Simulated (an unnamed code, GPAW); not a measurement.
# ZnF2 (model structure): what the settings do to the optical spectrum, part 2 of 2

How far do the settings move the optical read-outs of ZnF2 (model structure)? The cell was made here by substitution or stacking, whether or not such a phase is known. The cell is first relaxed with the unnamed code.

GPAW 26.7.0; DFT, RPBE, plane-wave PAW (GPAW data sets), scalar-relativistic, RPA, optical limit.

So far. Step 3 (Ground state): There is a gap, 4.46 eV on this mesh (points off the mesh can give less), so no carriers' term is needed. Step 7 (Broadening, 0.3 eV): The static polarisability hardly moves (0.3457 to 0.3453 Å).

## (9) Fewer bands

The geometry of step 5 again, with the band count changed.

How many empty bands does the window need?

df.py

```python
from gpaw.response.df import DielectricFunction

df = DielectricFunction('full.gpw', frequencies={'type': 'nonlinear', 'domega0': 0.03, 'omega2': 8},
                        ecut=50,
                        eta=0.05,
                        nbands=25,
                        truncation='2D',
                        txt='df.txt')
for direction in ['x']:
    df.get_polarizability(xc='RPA', direction=direction, filename=f'df_{direction}.csv')
```

Run with:

```console
$ OMP_NUM_THREADS=1 python df.py
```

Numbers from this step:

* static polarisability along x: 0.2911 Å

The runs together. The absorbance of the free sheet by photon energy; read off at these points:

```
photon energy (eV)  base run (%)  fewer bands (%)
             0.500        8.0e-5           7.7e-5
             0.750        1.8e-4           1.8e-4
             1.000        3.3e-4           3.2e-4
             1.250        5.3e-4           5.2e-4
             1.500        8.0e-4           7.8e-4
             1.750       0.00114          0.00111
             2.000       0.00157          0.00153
             2.250       0.00213          0.00208
             2.500       0.00286          0.00279
             2.750       0.00382          0.00374
             3.000       0.00512          0.00502
             3.250       0.00697          0.00684
             3.500       0.00973          0.00958
             3.750        0.0142           0.0140
             4.000        0.0227           0.0225
             4.250        0.0435           0.0430
             4.500         0.159            0.158
             4.750          1.24             1.23
             5.000          1.34             1.33
             5.250          1.33             1.32
             5.500          1.16             1.16
             5.750         0.805                -
             6.000          1.12                -
             6.250          1.01                -
             6.500          1.05                -
             6.750          1.02                -
             7.000          1.13                -
             7.250         0.963                -
             7.500          1.82                -
             7.750          1.93                -
             8.000          1.50                -
             8.250          1.24                -
             8.500          1.35                -
             8.750          1.82                -
             9.000          2.42                -
             9.250          2.17                -
             9.500          2.38                -
             9.750          2.09                -
            10.000          2.31                -
            10.250          2.11                -
            10.500          2.07                -
            10.750          2.91                -
            11.000          3.76                -
            11.250          3.37                -
            11.500          3.32                -
            11.750          2.95                -
            12.000          2.71                -
            12.250          2.96                -
            12.500          3.01                -
            12.750          2.89                -
            13.000          2.83                -
            13.084          2.98                -
            13.250          2.71                -
            13.500          2.60                -
            13.750          2.80                -
            14.000          2.92                -
            14.250          3.17                -
            14.402          3.82                -
            14.500          3.31                -
            14.750          3.85                -
            14.865          4.04                -
```

The static polarisability goes from 0.346 to 0.291 Å.

## (10) Tetrahedron sum

Another way to do the sum over the zone.

Changes to df.py since step 9:

```diff
@@ -5,4 +5,5 @@
                         eta=0.05,
-                        nbands=25,
+                        nbands=51,
                         truncation='2D',
+                        integrationmode='tetrahedron integration',
                         txt='df.txt')
```

Run with:

```console
$ OMP_NUM_THREADS=1 python df.py
```

Numbers from this step:

- static polarisability along x: 0.3447 Å

The tetrahedron sum gives smoother curves; where it departs from the point sum, at least one of the two isn't converged on this mesh.

The absorbance of the free sheet has structure finer than the step of the table below, so its rows give means over 0.5 eV, whole bins alone (the curve runs from 0 to 15.0 eV). Peaks (eV: height): base run 7.50: 1.84, 7.79: 2.22, 9.09: 2.53, 10.31: 2.56, 11.03: 3.90, 14.40: 3.82, 14.87: 4.04; tetrahedron sum 7.79: 2.01, 11.03: 3.88.

The runs together. Absorbance of the free sheet against photon energy; means over each step:

```
photon energy (eV)  base run (%)  tetrahedron sum (%)
               1.0        3.4e-4               3.4e-4
               1.5        8.1e-4               8.0e-4
               2.0       0.00159              0.00157
               2.5       0.00290              0.00285
               3.0       0.00521              0.00511
               3.5        0.0100              0.00974
               4.0        0.0246               0.0234
               4.5         0.355                0.301
               5.0          1.26                 1.25
               5.5          1.15                 1.15
               6.0          1.05                 1.07
               6.5          1.06                 1.06
               7.0          1.12                 1.13
               7.5          1.40                 1.45
               8.0          1.64                 1.62
               8.5          1.45                 1.43
               9.0          2.32                 2.28
               9.5          2.22                 2.23
              10.0          2.07                 2.13
              10.5          2.41                 2.38
              11.0          3.40                 3.46
              11.5          3.21                 3.24
              12.0          2.80                 2.77
              12.5          2.87                 2.82
              13.0          2.89                 2.89
              13.5          2.70                 2.72
              14.0          2.87                 2.79
              14.5          3.48                 3.41
```

The static polarisability goes from 0.346 to 0.345 Å.

## (11) The ladder

Missteps, static runs and runs along another axis are left out of this table.

Results by setting:

```
no.                       run  static polarisability along x (Å)
  1  dielectric function, RPA                             0.3457
  2        broadening, 0.3 eV                             0.3453
  3               fewer bands                             0.2911
  4           tetrahedron sum                             0.3447
```

## (12) Outcome

```yaml
static_polarisability_along_x: 0.346 Å
```

In words: The static polarisability, missteps apart, moves most in “fewer bands” (-16 %). It changes by under 1 % in “tetrahedron sum” and “broadening, 0.3 eV”. On the mesh the gap is 4.46 eV and the least direct gap 4.57 eV, so on this mesh the band edges lie at different points. Across the runs of step 11 the static polarisability along x runs from 0.291 Å (fewer bands) to 0.346 Å (dielectric function, RPA). Excitons and phonon-assisted transitions are missing; RPBE gaps are as a rule too small, which pulls the onset down and the polarisability up. GPAW gives the polarisability directly, with the Coulomb interaction cut off across the sheet. In this version of GPAW the matrix elements of the optical limit are incomplete, which can lower ε − 1 by up to a tenth where first-row anions or d states rule, and shift it by more in d metals. In the base run the sum runs over mesh points 0.10 Å⁻¹ apart with no interpolation, so peaks are partly noise of the mesh and static values carry its error.

[Machine, clock and banner lines and Python warnings are left out of the logs.]

[Logs are printed without paths, hosts, clocks, repeated set-up lines and the standing remarks that a program may print on its own settings, such as how far it seeks lower states.]

[Hosts, paths, dates, database ids (printed as entryN), source tags and the programs' standing remarks are cut or masked in the printed files.]
